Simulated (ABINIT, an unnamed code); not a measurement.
# How the form of the self-energy moves the gap of KF (Carobbiite), part 2 of 2

How much does the gap of KF (Carobbiite) depend on the approximation to the self-energy?

ABINIT 10.8.3.22 (patched build); LDA and many-body steps on it, plane waves. Known limits of the many-body steps: not at the basis limit; coarse k mesh.

So far. Step 6 (G0W0, Hybertsen-Louie plasmon pole): Against G0W0 in ABINIT (4×4×4 mesh, 43 bands, screening to 114.3 eV, Godby-Needs plasmon pole), the gap moves by +0.587 eV. Step 7 (One-shot COHSEX): Against G0W0 in ABINIT (4×4×4 mesh, 43 bands, screening to 114.3 eV, Godby-Needs plasmon pole), the gap moves by +1.512 eV.

### Step 8. One-shot Hartree-Fock

This step: one-shot Hartree-Fock on LDA, plane waves, norm-conserving pseudopotentials.

run.abi

```
acell 3*1.0 Angstrom
rprim 
  -0.000000000000 2.671850000000 2.671850000000
  2.671850000000 -0.000000000000 2.671850000000
  2.671850000000 2.671850000000 0.000000000000
ntypat 2
znucl 19 9
natom 2
typat 1 2
xred 
  0.000000000000 0.000000000000 0.000000000000
  0.500000000000 0.500000000000 0.500000000000
pp_dirpath "pseudos"
pseudos "K.upf, F.upf"
ecut 36
ngkpt 4 4 4
nshiftk 1
shiftk 0 0 0
kptopt 1
chksymbreak 0
istwfk *1
occopt 1
irdwfk 1
optdriver 4
nband 12
gwcalctyp 5
ecutsigx 36
symsigma 1
nkptgw 1
kptgw 
  0.0000000000 0.0000000000 0.0000000000
bdgw 
  6 12
ixc_sigma 40
fftgw 31
indata_prefix "in"
outdata_prefix "out"
tmpdata_prefix "tmp"
```

Launch:

```console
abinit run.abi > log
```

Numbers of over 12 decimals in the logs are rounded to 6 here.

Output:

```text
.Version 10.8.3.22 of ABINIT. v10.8.2 released Aug 2026.

 Symmetries : space group Fm -3 m (#225); Bravais cF (face-center cubic)
[... echo of the input left out ...]
== DATASET  1 ==================================================================
-   mpi_nproc: 1, omp_nthreads: -1 (-1 if OMP is not activated)

--- !DatasetInfo
iteration_state: {dtset: 1, }
dimensions: {natom: 2, nkpt: 8, mband: 12, nsppol: 1, nspinor: 1, nspden: 1, mpw: 2685, }
cutoff_energies: {ecut:  36.0, pawecutdg:  -1.0, }
[...]
10  10.239 -11.047  -4.836   0.000   1.000   0.000  -4.836   6.210  16.449
       11  10.239 -11.047  -4.836   0.000   1.000   0.000  -4.836   6.210  16.449
       12  10.239 -11.047  -4.836   0.000   1.000   0.000  -4.836   6.210  16.449

== END DATASET(S) ==============================================================
================================================================================

 -outvars: echo values of variables after computation  --------
           etotal      0.0000000000E+00
            nband          12
             nkpt           8
          spgroup         225
 [... the other variables as echoed above ...]

 Calculation completed.
```

This step gave:

```yaml
quasiparticle_gap_on_the_points_computed: 18.27 eV
starting_gap_on_the_mesh: 5.822 eV
k_of_the_valence_top: 0, 0, 0
k_of_the_conduction_bottom: 0, 0, 0
least_direct_quasiparticle_gap_on_the_computed_points: 18.27 eV
```

Against G0W0 in ABINIT (4×4×4 mesh, 43 bands, screening to 114.3 eV, Godby-Needs plasmon pole), the gap moves by +8.440 eV.

### Step 9. Screening, 4×4×4 mesh, 43 bands, screening to 114.3 eV

This step: RPA screening on LDA, plane waves, norm-conserving pseudopotentials.

Changes to run.abi since step 8:

```diff
@@ -23,14 +23,14 @@
 irdwfk 1
-optdriver 4
-nband 12
-gwcalctyp 5
-ecutsigx 36
-symsigma 1
-nkptgw 1
-kptgw 
-  0.0000000000 0.0000000000 0.0000000000
-bdgw 
-  6 12
-ixc_sigma 40
-fftgw 31
+optdriver 3
+nband 43
+ecuteps 4.2
+inclvkb 2
+awtr 1
+symchi 1
+gwcalctyp 2
+nfreqre 16
+freqremax 40 eV
+nfreqim 8
+spmeth 1
+nomegasf 120
 indata_prefix "in"
```

Launch:

```console
abinit run.abi > log
```

Output:

```text
.Version 10.8.3.22 of ABINIT. v10.8.2 released Aug 2026.

 Symmetries : space group Fm -3 m (#225); Bravais cF (face-center cubic)
[... echo of the input left out ...]
== DATASET  1 ==================================================================
-   mpi_nproc: 1, omp_nthreads: -1 (-1 if OMP is not activated)

--- !DatasetInfo
iteration_state: {dtset: 1, }
dimensions: {natom: 2, nkpt: 8, mband: 43, nsppol: 1, nspinor: 1, nspden: 1, mpw: 2685, }
cutoff_energies: {ecut:  36.0, pawecutdg:  -1.0, }
electrons: {nelect:   1.60000000E+01, charge:   0.00000000E+00, occopt:   1.00000000E+00, tsmear:   1.00000000E-02, }

 SCREENING: Calculation of the susceptibility and dielectric matrices

 Based on a program developped by R.W. Godby, V. Olevano, G. Onida, and L. Reining.
 Incorporated in ABINIT by V. Olevano, G.-M. Rignanese, and M. Torrent.
.Using double precision arithmetic ; gwpc =  8

[... cell and pseudopotentials left out ...]
--------------------------------------------------------------------------------

 ==== K-mesh for the wavefunctions ====
 Number of points in the irreducible wedge :     8
[... list of points left out ...]
 Together with 48 symmetry operations and time-reversal symmetry
 yields    64 points in the full Brillouin Zone.

 ==== Q-mesh for the screening function ====
 Number of points in the irreducible wedge :     8
[... list of points left out ...]
 Together with 48 symmetry operations and time-reversal symmetry
 yields    64 points in the full Brillouin Zone.

 setmesh: FFT mesh size selected  =    25x   25x   25
          total number of points  =        15625

 vcoul_init : cutoff-mode = AUXILIARY_FUNCTION
 q-points for optical limit:   1
     1)      0.000010    0.000020    0.000030

- screening: taking advantage of time-reversal symmetry
- Maximum band index for partially occupied states nbvw = 8
- Remaining bands to be divided among processors   nbcw = 35
- Number of bands treated by each node ~35

 Number of electrons calculated from density =   16.0000; Expected =   16.0000
 average of density, n =  0.062152
 r_s =    1.5661
 omega_plasma =   24.0483 [eV]

 calculating chi0 at frequencies [eV] :
  1    0.000000E+00    0.000000E+00
  2    2.666667E+00    0.000000E+00
  3    5.333333E+00    0.000000E+00
[...]
23    0.000000E+00    6.124681E+01
 24    0.000000E+00    8.623617E+01

--------------------------------------------------------------------------------
  q-point number  1        q = ( 0.000000, 0.000000, 0.000000) [r.l.u.]
--------------------------------------------------------------------------------
[... chi0 elements left out ...]
  [... further frequencies ...]

 No. of calculated frequencies >  15, stop printing
 For q-point:  0.000010 0.000020 0.000030
  dielectric constant =   1.9508
  dielectric constant without local fields =   2.1530

  Average fulfillment of the sum rule on Im[epsilon] for q-point    1 :     42.91  [%]
[... wings left out ...]
  q-point number  2        q = ( 0.250000, 0.000000, 0.000000) [r.l.u.]
--------------------------------------------------------------------------------
[... chi0 elements left out ...]
  [... further frequencies ...]

 No. of calculated frequencies >  15, stop printing
  Average fulfillment of the sum rule on Im[epsilon] for q-point    2 :     58.73  [%]

 [... 6 further q-points ...]
```

Numbers from this step:

```yaml
eps_infinity_with_local_fields_on_this_mesh_along_the_program_s_q_direction: 1.951
the_same_without_local_fields: 2.153
plasma_frequency: 24.05 eV
plane_waves_in_the_screening_matrix: 113
```

### Step 10. G0W0, contour deformation

This step: G0W0 on LDA, plane waves, norm-conserving pseudopotentials.

Changes to run.abi since step 9:

```diff
@@ -23,14 +23,14 @@
 irdwfk 1
-optdriver 3
+optdriver 4
 nband 43
+gwcalctyp 2
+ecutsigx 36
+symsigma 1
+nkptgw 1
+kptgw 
+  0.0000000000 0.0000000000 0.0000000000
+bdgw 
+  6 12
 ecuteps 4.2
-inclvkb 2
-awtr 1
-symchi 1
-gwcalctyp 2
-nfreqre 16
-freqremax 40 eV
-nfreqim 8
-spmeth 1
-nomegasf 120
+irdscr 1
 indata_prefix "in"
```

Launch:

```console
abinit run.abi > log
```

Output:

```text
.Version 10.8.3.22 of ABINIT. v10.8.2 released Aug 2026.

 Symmetries : space group Fm -3 m (#225); Bravais cF (face-center cubic)
[... echo of the input left out ...]
== DATASET  1 ==================================================================
-   mpi_nproc: 1, omp_nthreads: -1 (-1 if OMP is not activated)

--- !DatasetInfo
iteration_state: {dtset: 1, }
dimensions: {natom: 2, nkpt: 8, mband: 43, nsppol: 1, nspinor: 1, nspden: 1, mpw: 2685, }
cutoff_energies: {ecut:  36.0, pawecutdg:  -1.0, }
[...]
7  -0.305 -21.597 -29.368   5.039   0.781  -0.281 -23.730  -2.133  -2.439
[...]
12  10.239 -11.047  -4.836  -2.727   0.880  -0.136  -7.981   3.066  13.304
       12   0.000   0.000   0.000  -0.003   0.000   0.000  -0.003  -0.003  -0.003

== END DATASET(S) ==============================================================
================================================================================

 -outvars: echo values of variables after computation  --------
           etotal      0.0000000000E+00
            nband          43
             nkpt           8
          spgroup         225
 [... the other variables as echoed above ...]

 Calculation completed.
```

This step gave:

```
G0W0 gap on the points computed              : 9.753 eV
starting gap on the mesh                     : 5.822 eV
k of the valence top                         : 0, 0, 0
k of the conduction bottom                   : 0, 0, 0
least direct G0W0 gap on the computed points : 9.753 eV
```

Against G0W0 in ABINIT (4×4×4 mesh, 43 bands, screening to 114.3 eV, Godby-Needs plasmon pole), the gap moves by −0.076 eV.

### Step 11. The runs together

```csv
run,mesh,bands,screening cutoff (eV),DFT gap (eV),gap on the mesh (eV),direct (eV),ε∞ used
"G0W0, Godby-Needs plasmon pole",4×4×4,43,114.3,5.822,9.829,9.829,1.95
"G0W0, Engel-Farid plasmon pole",4×4×4,43,114.3,5.822,9.808,9.808,1.95
"G0W0, Hybertsen-Louie plasmon pole",4×4×4,43,114.3,5.822,10.416,10.416,1.95
one-shot COHSEX,4×4×4,43,114.3,5.822,11.341,11.341,1.95
one-shot Hartree-Fock,4×4×4,-,-,5.822,18.269,18.269,-
"G0W0, contour deformation",4×4×4,43,114.3,5.822,9.753,9.753,1.95
```

### Step 12. Results

```
G0W0, Godby-Needs plasmon pole     : 9.829 eV
G0W0, Engel-Farid plasmon pole     : 9.808 eV
G0W0, Hybertsen-Louie plasmon pole : 10.416 eV
one-shot COHSEX                    : 11.341 eV
one-shot Hartree-Fock              : 18.269 eV
G0W0, contour deformation          : 9.753 eV
known limits                       : not at the basis limit; coarse k mesh
```

**Reading.** G0W0, Engel-Farid plasmon pole: −0.021 eV against G0W0, Godby-Needs plasmon pole. G0W0, Hybertsen-Louie plasmon pole: +0.587 eV against G0W0, Godby-Needs plasmon pole. One-shot COHSEX: +1.512 eV against G0W0, Godby-Needs plasmon pole. One-shot Hartree-Fock: +8.440 eV against G0W0, Godby-Needs plasmon pole. G0W0, contour deformation: −0.076 eV against G0W0, Godby-Needs plasmon pole. Bare exchange alone opens the gap to 18.27 eV; against G0W0, correlation takes back 8.44 eV. Static COHSEX lies above G0W0: it lacks the factor Z and overstates the Coulomb hole of the filled states. Bands and cutoff are finite, so the gap is not at the basis limit. The miss can reach some tenths of an eV and take either sign; the mesh is an error of its own. In the G0W0 runs levels were corrected at 1 k point alone, so a gap called «on the mesh» is the least over those, and an edge elsewhere would be missed. The 4×4×4 mesh is coarse for this cell, which bears on the long-range parts of exchange and screening.

[Paths, hosts, dates, memory and timing lines, banners, echoed tables and standing remarks are left out of the program output.]

[Logs are printed without paths, hosts, clocks, repeated set-up lines and the standing remarks that a program may print on its own settings, such as how far it seeks lower states.]

[Runs of the session that timed out or met a known fault of the program may be left out.]

[Hosts, paths, dates, database ids (printed as entryN), source tags and the programs' standing remarks are cut or masked in the printed files.]

[G0W0 gaps are taken among the corrected bands and points alone; a level outside them can change the order at an edge.]

[Where the unnamed code stands beside ABINIT at settings called matched, ABINIT's density can come from a denser mesh and the files from another edition; pairs whose starting gaps differed by over 0.03 eV were left out, so agreement reads better than it is.]
